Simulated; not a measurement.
# O_F in LaOF (P4/nmm), charge 0

Aim: the structure, spin and electronic states of O_F in LaOF (P4/nmm) with charge 0. The model is a cell of 72 host atoms with 1 F taken out and 1 O put in.

Main program and level: unnamed code; plane-wave PAW DFT, PBEsol and r2SCAN; relaxation and single points of a defect supercell.

This is a report of a sequence of runs, with most program output left out.

## (1) The structure

The cell holds 72 atoms: 24 La, 25 O and 23 F. Cell: a = 9.034 Å, b = 11.427 Å, c = 11.556 Å, α = 90.0°, β = 90.0°, γ = 108.4°. It derives from LaOF (space group P4/nmm). Nearest the centre at fractional (0.667, 0.667, 0.500): O72 at 0.00 Å, La39 at 2.60 Å, La60 at 2.60 Å, La59 at 2.60 Å, La38 at 2.60 Å, F67 at 2.86 Å, F33 at 2.86 Å, F69 at 2.86 Å.

Screening for the image-charge correction: ε∞ = (3.78, 3.78, 3.33), ε0 = (17.99, 17.99, 12.96), computed on the host (DFPT, PBEsol, on the r2SCAN cell), and a cell off the functional's own equilibrium shifts the ionic part.

The cell's shortest repeat is 9.0 Å.

Spin is on, and the cell's moment is fixed at 1 μB.

## (2) Relaxing the atoms, PBEsol

Random displacements of about 0.05 Å break the site symmetry at the start, so that the relaxation can reach a distorted minimum if there is one. Forces are taken at one point at (¼, ¼, ¼). The electron count is odd, so at least one spin is unpaired; this run locks the moment at 1 μB.

q0_M1.relax/input.yaml

```yaml
crystal:
  lattice:
    - [8.08045284, 4.04022642, 0.0]
    - [-8.08045284, 8.08045284, 0.0]
    - [0.0, 0.0, 11.55571161]
  atoms:
    - { symbol: La, position: [0.16666667, 0.41666667, 0.35805185] }
    - { symbol: La, position: [0.5, 0.25, 0.35805185] }
    - { symbol: La, position: [0.83333333, 0.08333333, 0.35805185] }
    - { symbol: La, position: [0.16666667, 0.16666667, 0.14194815] }
    - { symbol: La, position: [0.5, 0.0, 0.14194815] }
    - { symbol: La, position: [0.83333333, 0.33333333, 0.14194815] }
    - { symbol: O, position: [0.0, 0.0, 0.25] }
    - { symbol: O, position: [0.33333333, 0.33333333, 0.25] }
    - { symbol: O, position: [0.66666667, 0.16666667, 0.25] }
    - { symbol: O, position: [0.0, 0.25, 0.25] }
    - { symbol: O, position: [0.33333333, 0.08333333, 0.25] }
    - { symbol: O, position: [0.66666667, 0.41666667, 0.25] }
    - { symbol: F, position: [0.0, 0.25, 0.0] }
    - { symbol: F, position: [0.33333333, 0.08333333, 0.0] }
    - { symbol: F, position: [0.66666667, 0.41666667, 0.0] }
    - { symbol: F, position: [0.0, 0.0, 0.0] }
    - { symbol: F, position: [0.33333333, 0.33333333, 0.0] }
    - { symbol: F, position: [0.66666667, 0.16666667, 0.0] }
    - { symbol: La, position: [0.16666667, 0.41666667, 0.85805185] }
    - { symbol: La, position: [0.5, 0.25, 0.85805185] }
    - { symbol: La, position: [0.83333333, 0.08333333, 0.85805185] }
    - { symbol: La, position: [0.16666667, 0.16666667, 0.64194815] }
    - { symbol: La, position: [0.5, 0.0, 0.64194815] }
    - { symbol: La, position: [0.83333333, 0.33333333, 0.64194815] }
    - { symbol: O, position: [0.0, 0.0, 0.75] }
    - { symbol: O, position: [0.33333333, 0.33333333, 0.75] }
    - { symbol: O, position: [0.66666667, 0.16666667, 0.75] }
    - { symbol: O, position: [0.0, 0.25, 0.75] }
    - { symbol: O, position: [0.33333333, 0.08333333, 0.75] }
    - { symbol: O, position: [0.66666667, 0.41666667, 0.75] }
    - { symbol: F, position: [0.0, 0.25, 0.5] }
    - { symbol: F, position: [0.33333333, 0.08333333, 0.5] }
    - { symbol: F, position: [0.66666667, 0.41666667, 0.5] }
    - { symbol: F, position: [0.0, 0.0, 0.5] }
    - { symbol: F, position: [0.33333333, 0.33333333, 0.5] }
    - { symbol: F, position: [0.66666667, 0.16666667, 0.5] }
    - { symbol: La, position: [0.16666667, 0.91666667, 0.35805185] }
    - { symbol: La, position: [0.5, 0.75, 0.35805185] }
    - { symbol: La, position: [0.83333333, 0.58333333, 0.35805185] }
    - { symbol: La, position: [0.16666667, 0.66666667, 0.14194815] }
    - { symbol: La, position: [0.5, 0.5, 0.14194815] }
    - { symbol: La, position: [0.83333333, 0.83333333, 0.14194815] }
    - { symbol: O, position: [0.0, 0.5, 0.25] }
    - { symbol: O, position: [0.33333333, 0.83333333, 0.25] }
    - { symbol: O, position: [0.66666667, 0.66666667, 0.25] }
    - { symbol: O, position: [0.0, 0.75, 0.25] }
    - { symbol: O, position: [0.33333333, 0.58333333, 0.25] }
    - { symbol: O, position: [0.66666667, 0.91666667, 0.25] }
    - { symbol: F, position: [0.0, 0.75, 0.0] }
    - { symbol: F, position: [0.33333333, 0.58333333, 0.0] }
    - { symbol: F, position: [0.66666667, 0.91666667, 0.0] }
    - { symbol: F, position: [0.0, 0.5, 0.0] }
    - { symbol: F, position: [0.33333333, 0.83333333, 0.0] }
    - { symbol: F, position: [0.66666667, 0.66666667, 0.0] }
    - { symbol: La, position: [0.16666667, 0.91666667, 0.85805185] }
    - { symbol: La, position: [0.5, 0.75, 0.85805185] }
    - { symbol: La, position: [0.83333333, 0.58333333, 0.85805185] }
    - { symbol: La, position: [0.16666667, 0.66666667, 0.64194815] }
    - { symbol: La, position: [0.5, 0.5, 0.64194815] }
    - { symbol: La, position: [0.83333333, 0.83333333, 0.64194815] }
    - { symbol: O, position: [0.0, 0.5, 0.75] }
    - { symbol: O, position: [0.33333333, 0.83333333, 0.75] }
    - { symbol: O, position: [0.66666667, 0.66666667, 0.75] }
    - { symbol: O, position: [0.0, 0.75, 0.75] }
    - { symbol: O, position: [0.33333333, 0.58333333, 0.75] }
    - { symbol: O, position: [0.66666667, 0.91666667, 0.75] }
    - { symbol: F, position: [0.0, 0.75, 0.5] }
    - { symbol: F, position: [0.33333333, 0.58333333, 0.5] }
    - { symbol: F, position: [0.66666667, 0.91666667, 0.5] }
    - { symbol: F, position: [0.0, 0.5, 0.5] }
    - { symbol: F, position: [0.33333333, 0.83333333, 0.5] }
    - { symbol: O, position: [0.66666667, 0.66666667, 0.5] }
  host:
    repeats: [1, 2, 2]
    atoms:
      - { symbol: La, position: [0.16666667, 0.83333333, 0.71610369] }
      - { symbol: La, position: [0.5, 0.5, 0.71610369] }
      # ... 16 more atoms of the perfect host
basis:
  ecutwfc: 420
  xc_grid: 2
hamiltonian:
  xc: pbesol
kpoints:
  mp_grid: { grid: [1, 1, 1], shift: [0.25, 0.25, 0.25] }
magnetization:
  spin_polarized: true
  initial_magnetization: 1
  spin_locking: { lock_magnetization: hard }
scf:
  occupations: { method: fixed }
  max_iter: 60
output:
  forces: true
  charged_corrections:
    epsilon: [3.78, 3.78, 3.33]
    static_epsilon: [17.99, 17.99, 12.96]
    defect_position: [0.666667, 0.666667, 0.5]
relax:
  f_tol: 0.02
  max_steps: 80
  random_displacement: { amplitude: 0.05, seed: 6378 }
checkpoint:
  write: "../q0_M1.relax.run"
  compress: false
  write_wavefunctions: true
  write_every: 100000
```

Run with:

```
> dft run input.yaml --threads 4 --pin off --max-ram 7536MiB --backend cpu --events-out ev --progress --plain --runs-dir out
```

The job ended after 8 min (4 threads of Arm Neoverse V2, shared host; peak memory 4.3 GiB).

Step by step:

```
step  energy less that of the first step (eV)  largest force component (eV/Å)
   1                                   0.0000                          0.8219
   2                                   0.8982                          1.4236
   3                                  -0.7677                          0.1491
   4                                  -0.7671                          0.3457
   5                                  -0.7863                          0.1215
   6                                  -0.7900                          0.0196
   7                                  -0.7900                          0.0195
```

Relaxation steps 2, 4 were tried and not accepted.

The atoms that moved most (Å, from the sites as typed, ahead of the random displacement, the mean shift of all atoms taken out):

```
atom      dx      dy      dz  length
La60   0.000  -0.083  -0.073   0.110
La59   0.001   0.082  -0.073   0.109
La38   0.074   0.001   0.075   0.105
La39  -0.072   0.001   0.072   0.102
 F67   0.049   0.052   0.002   0.071
 F68  -0.048  -0.052   0.002   0.071
 F69  -0.043   0.050   0.000   0.066
 F33   0.042  -0.050   0.002   0.065
```

The largest force component ends at 0.0195 eV/Å, within the tolerance of 0.02 eV/Å. The energy fell by 0.79 eV, counted from the randomly displaced start.

Neighbours of O72 at the end:

```
atom  distance (Å)
La60         2.461
La59         2.469
La38         2.524
La39         2.531
 O63         2.895
 F69         2.918
 F33         2.926
 F67         2.927
 F68         2.930
 O45         2.959
```

## (3) Single point

The relaxed structure is kept and the sampling changed to a 2×2×2 shifted mesh. This run also reports how far each state near the gap is spread, and the spin density at the nuclei.

The sampling is now a 2×2×2 shifted mesh.

q0_M1.point/input.yaml

```yaml
crystal:
  checkpoint: "../q0_M1.relax.run"
  host: checkpoint
basis:
  ecutwfc: 420
  xc_grid: 2
hamiltonian:
  xc: pbesol
kpoints:
  mp_grid: { grid: [2, 2, 2], shift: [0.5, 0.5, 0.5] }
magnetization:
  spin_polarized: true
  initial_magnetization: 1
  spin_locking: { lock_magnetization: hard }
scf:
  occupations: { method: fermi_dirac, width: 0.01 }
  max_iter: 60
output:
  forces: true
  eigenvalues: true
  charged_corrections:
    epsilon: [3.78, 3.78, 3.33]
    static_epsilon: [17.99, 17.99, 12.96]
    defect_position: [0.666667, 0.666667, 0.5]
  eigenstates: { localisation: true }
  populations: true
  efg: {}
  band_densities: [{ bands: [v1, v1] }, { bands: [c1, c1] }]
  write_density: true
  write_potential: true
  volumetric_format: npy
  elf: true
checkpoint:
  read: "../q0_M1.relax.run"
  write: "../q0_M1.point.run"
  compress: false
  write_wavefunctions: false
  write_every: 100000
```

The job ended after 8.4 min (4 threads; peak memory 5.5 GiB).

Under PBEsol at a 2×2×2 shifted mesh the largest force component on this structure is 0.13 eV/Å, so it isn't at rest in these settings.

From eigenstates.tsv, first k-point; energies on the run's zero. The participation number counts the atoms that a state is spread over, of 72; bands count from 0.

```
spin  band  energy (eV)  occupation  participation  largest share on  share
down   281        8.029        1.00           21.7               O72   0.14
down   282        8.070        1.00           23.2               O64   0.08
down   283        8.095        1.00           30.6               O72   0.06
down   284        8.107        1.00           13.1               O72   0.23
down   285        8.129        1.00           15.0               O72   0.18
down   286        8.210        0.98           22.3               O72   0.14
down   287        8.271        0.10           12.7               O72   0.22
down   288       12.919        0.00           49.7               La4   0.04
down   289       12.925        0.00           48.9               La3   0.03
down   290       13.012        0.00           50.1               La6   0.03
down   291       13.032        0.00           50.7              La20   0.04
  up   282        7.999        1.00           12.7               O72   0.23
  up   283        8.027        1.00           17.6               O72   0.17
  up   284        8.047        1.00           31.3               O26   0.05
  up   285        8.077        1.00           27.3               O43   0.07
  up   286        8.149        1.00           31.0               O72   0.06
  up   287        8.156        1.00           29.7               O72   0.07
  up   288       12.915        0.00           50.0               La4   0.04
  up   289       12.922        0.00           49.2               La3   0.03
  up   290       13.008        0.00           50.3               La6   0.03
  up   291       13.027        0.00           51.1              La20   0.04
  up   292       13.039        0.00           53.3              La24   0.03
```

Löwdin populations of the atoms near the centre, and their excess over far atoms of the same element, which can also hold differences between inequivalent host sites (the log counts sites from 0):

```
atom  distance from the centre (Å)  electrons  excess
 O72                          0.05      6.548   0.052
La59                          2.49     10.046   0.018
La38                          2.50     10.038   0.011
La60                          2.50     10.047   0.020
La39                          2.50     10.039   0.011
 O45                          2.91      6.475  -0.021
 F33                          2.92      7.407  -0.015
 F68                          2.92      7.407  -0.014
```

The largest moments in the atoms' spheres: O72 0.18, O25 0.07, O26 0.06, O63 0.05, O64 0.04, O65 0.04 μB.

Contact couplings A = (2/3) μ0 ge μB gN μN ρs / (2S h), for each element's most abundant magnetic isotope:

```
atom  isotope  distance from the centre (Å)  contact spin density (e/Å³)  A (MHz)
La38    139La                          2.50                      -0.0713     -6.7
La39    139La                          2.50                      -0.0711     -6.7
La55    139La                          6.11                      -0.0559     -5.3
La19    139La                          6.11                      -0.0523     -4.9
 O72      17O                          0.05                       0.0524     -4.7
La59    139La                          2.49                      -0.0430     -4.1
La60    139La                          2.50                      -0.0421     -4.0
La22    139La                          6.26                      -0.0414     -3.9
La58    139La                          4.80                      -0.0387     -3.6
La40    139La                          6.10                      -0.0371     -3.5
```

Spin density in the ac plane at fractional y = 0.667, through the centre, with atoms of La and O and F within 0.45 Å of it.

Ten even steps from '0' (0.00 e/Å³) to '9' (0.16 e/Å³), each cell a mean:
```
0000000000000000000000000
0000000000000000000000000
0000000000000000000000000
0000000000000000000000000
0000000000000000000000000
0000000000000001331000000
0000000000000000110000000
0000000000000000000000000
0000000000000000000000000
0000000000000000000000000
0000000000000000110000000
0000000000000003993000000
0000000000000001331000000
0000000000000000000000000
0000000000000000000000000
0000000000000000000000000
0000000000000000000000000
0000000000000001221000000
0000000000000000110000000
0000000000000000000000000
0000000000000000000000000
0000000000000000000000000
0000000000000000000000000
0000000000000000000000000
```
Columns run along a (9.0 Å), rows up along c (11.6 Å). Atoms in or near the plane, at fractional coordinates: La at (0.17, 0.14), O at (0.67, 0.25), F at (0.67, 0.00), La at (0.17, 0.64), O at (0.67, 0.75), O at (0.67, 0.50).

Valence density in the ac plane at fractional y = 0.667, through the centre, with atoms of La and O and F within 0.45 Å of it. It is the smooth field of the valence electrons, not physical close to the nuclei.

Ten steps, logarithmic in the rise over the least value, from '0' (0.01 × 1e0 e/Å³) to '9' (9.09 × 1e0 e/Å³), each cell a mean:
```
2100000123221136886311223
1000000012333223443223332
1000000012444421111244442
1000000013455432332345542
2100000123343335665334433
3212221234332247997322334
3334543333321136886311233
2356665322110123443110112
2466666411000011111100001
1356665310000012332100000
2234443222100135665210012
2211111233211147996311123
2100000123221236886321223
1000000012333323443233332
1000000012455432112345542
1000000012455432222345542
2100000123344334664334433
3222221233322247886322233
3345553333321136886311233
2456665322110123443210111
2466666410000011111000000
1356665310000011221000000
2234443222110024664200112
2111111233210137997311123
```
Columns run along a (9.0 Å), rows up along c (11.6 Å). Atoms in or near the plane, at fractional coordinates: La at (0.17, 0.14), O at (0.67, 0.25), F at (0.67, 0.00), La at (0.17, 0.64), O at (0.67, 0.75), O at (0.67, 0.50).

ELF in the ac plane at fractional y = 0.667, through the centre, with atoms of La and O and F within 0.45 Å of it. It is the smooth field of the valence electrons, not physical close to the nuclei.

Values, 13 rows by 16 columns, each cell a mean:
```
0.21 0.05 0.01 0.01 0.09 0.25 0.23 0.22 0.17 0.41 0.68 0.65 0.28 0.20 0.21 0.25
0.05 0.02 0.01 0.01 0.03 0.08 0.46 0.77 0.67 0.16 0.17 0.14 0.29 0.76 0.73 0.32
0.28 0.10 0.04 0.04 0.15 0.31 0.33 0.38 0.28 0.47 0.71 0.70 0.35 0.34 0.37 0.32
0.33 0.36 0.66 0.60 0.28 0.43 0.56 0.22 0.12 0.65 0.70 0.74 0.48 0.08 0.34 0.58
0.26 0.78 0.30 0.48 0.70 0.15 0.15 0.07 0.03 0.13 0.25 0.22 0.09 0.03 0.10 0.13
0.16 0.51 0.70 0.69 0.37 0.16 0.19 0.05 0.11 0.47 0.66 0.63 0.36 0.05 0.09 0.21
0.34 0.08 0.06 0.06 0.14 0.41 0.35 0.09 0.16 0.69 0.66 0.73 0.54 0.09 0.14 0.41
0.07 0.03 0.01 0.01 0.04 0.09 0.30 0.61 0.52 0.25 0.43 0.37 0.29 0.60 0.55 0.21
0.12 0.05 0.02 0.02 0.08 0.14 0.37 0.68 0.61 0.26 0.40 0.34 0.34 0.68 0.63 0.27
0.38 0.15 0.32 0.26 0.18 0.47 0.46 0.20 0.14 0.64 0.65 0.72 0.47 0.12 0.26 0.50
0.23 0.66 0.56 0.64 0.53 0.23 0.37 0.16 0.09 0.46 0.67 0.64 0.34 0.06 0.24 0.35
0.22 0.76 0.53 0.64 0.65 0.11 0.06 0.03 0.02 0.09 0.21 0.19 0.06 0.02 0.04 0.06
0.26 0.16 0.36 0.31 0.14 0.35 0.45 0.14 0.08 0.60 0.71 0.73 0.43 0.04 0.24 0.47
```
Columns run along a (9.0 Å), rows up along c (11.6 Å). Atoms in or near the plane, at fractional coordinates: La at (0.17, 0.14), O at (0.67, 0.25), F at (0.67, 0.00), La at (0.17, 0.64), O at (0.67, 0.75), O at (0.67, 0.50).

## (4) Single point, r2SCAN

r2SCAN on the same structure is run to see how far the result rests on the functional, though not on the errors that semilocal functionals share; the sampling changes too, to one point at (¼, ¼, ¼), so differences hold both changes.

The sampling is now one point at (¼, ¼, ¼).

q0_M1.r2scan/input.yaml

```yaml
crystal:
  checkpoint: "../q0_M1.relax.run"
  host: checkpoint
basis:
  ecutwfc: 500
  xc_grid: 2
hamiltonian:
  xc: r2scan
kpoints:
  mp_grid: { grid: [1, 1, 1], shift: [0.25, 0.25, 0.25] }
magnetization:
  spin_polarized: true
  initial_magnetization: 1
  spin_locking: { lock_magnetization: hard }
scf:
  occupations: { method: fermi_dirac, width: 0.01 }
  max_iter: 60
output:
  forces: true
  eigenvalues: true
  charged_corrections:
    epsilon: [3.78, 3.78, 3.33]
    static_epsilon: [17.99, 17.99, 12.96]
    defect_position: [0.666667, 0.666667, 0.5]
checkpoint:
  write: "../q0_M1.r2scan.run"
  compress: false
  write_wavefunctions: false
  write_every: 100000
```

Elapsed: 5.4 min, on 4 threads; peak memory 5.8 GiB; 21 min of CPU time.

Under r2SCAN at one point at (¼, ¼, ¼) the largest force component on this structure is 0.20 eV/Å, so it isn't at rest in these settings. Filled and empty levels lie 0.09 eV apart, against 0.04 eV under PBEsol at the same k-points.

The largest moments in the atoms' spheres: O72 0.27, O25 0.10, O26 0.09, O63 0.05, O29 0.05, O28 0.05 μB.

From the caveats of place-levels on the PBEsol run of this state at a 2×2×2 shifted mesh, each cut to its opening words:

- charge 0 (1 μB): its displacements don't fall off away from the defect: farther atoms stand 0.02 Å off the host's places

## (5) What came out

| Property | Result |
| --- | --- |
| charge | 0 |
| total moment | 1.00 μB, locked in the input |
| energy gained in the first finished relaxation of this state as set up | 0.79 eV, from the randomly displaced start |
| largest displacement from the ideal sites (PBEsol) | 0.11 Å |
| neighbours of O72 (PBEsol) | La 2.46, La 2.47, La 2.52, La 2.53, O 2.89, F 2.92, F 2.93, F 2.93, F 2.93, O 2.96 Å |
| move of O72 off its site | 0.04 Å |
| states at the filling edge | filled in part |
| largest moment in an atom's sphere | 0.18 μB on O72 |
| largest moment in an atom's sphere | 0.27 μB on O72 |

In words: At charge 0 the cell relaxes by 0.79 eV from its start (a figure that depends in part on that start) in its first finished relaxation; after the last one (PBEsol) atoms stand up to 0.11 Å from the ideal sites. place-levels (PBEsol) holds charge 0 at 1 μB, and puts (0/−1) at 0.11 eV above the valence top, with a gap of 4.61 eV. The energy fell by 0.790 eV from the randomly displaced start; against the sites as typed, La60 ends farthest off, by 0.11 Å, once the mean shift is taken out. Under PBEsol at a 2×2×2 shifted mesh the largest force component on this structure is 0.13 eV/Å, so it isn't at rest in these settings. Under PBEsol at a 2×2×2 shifted mesh, some levels at the filling edge are filled in part, under a smearing of 0.01 eV. Keep in mind: PBEsol makes the gap too small and tends to spread out bound carriers; spin–orbit coupling, which can matter with heavy atoms, is left out; force components of up to 0.13 eV/Å remain in a run at the final settings.

[Logs are printed without paths, hosts, clocks, repeated set-up lines and the standing remarks that a program may print on its own settings, such as how far it seeks lower states.]

[Hosts, paths, dates, database ids (printed as entryN), source tags and the programs' standing remarks are cut or masked in the printed files.]

[A defect's name tells the site on which it was built; relaxed atoms can leave that site.]

[For some hosts the program warned that the k-mesh of the response run may be too coarse for force constants and the static dielectric constant; such warnings are not shown here.]
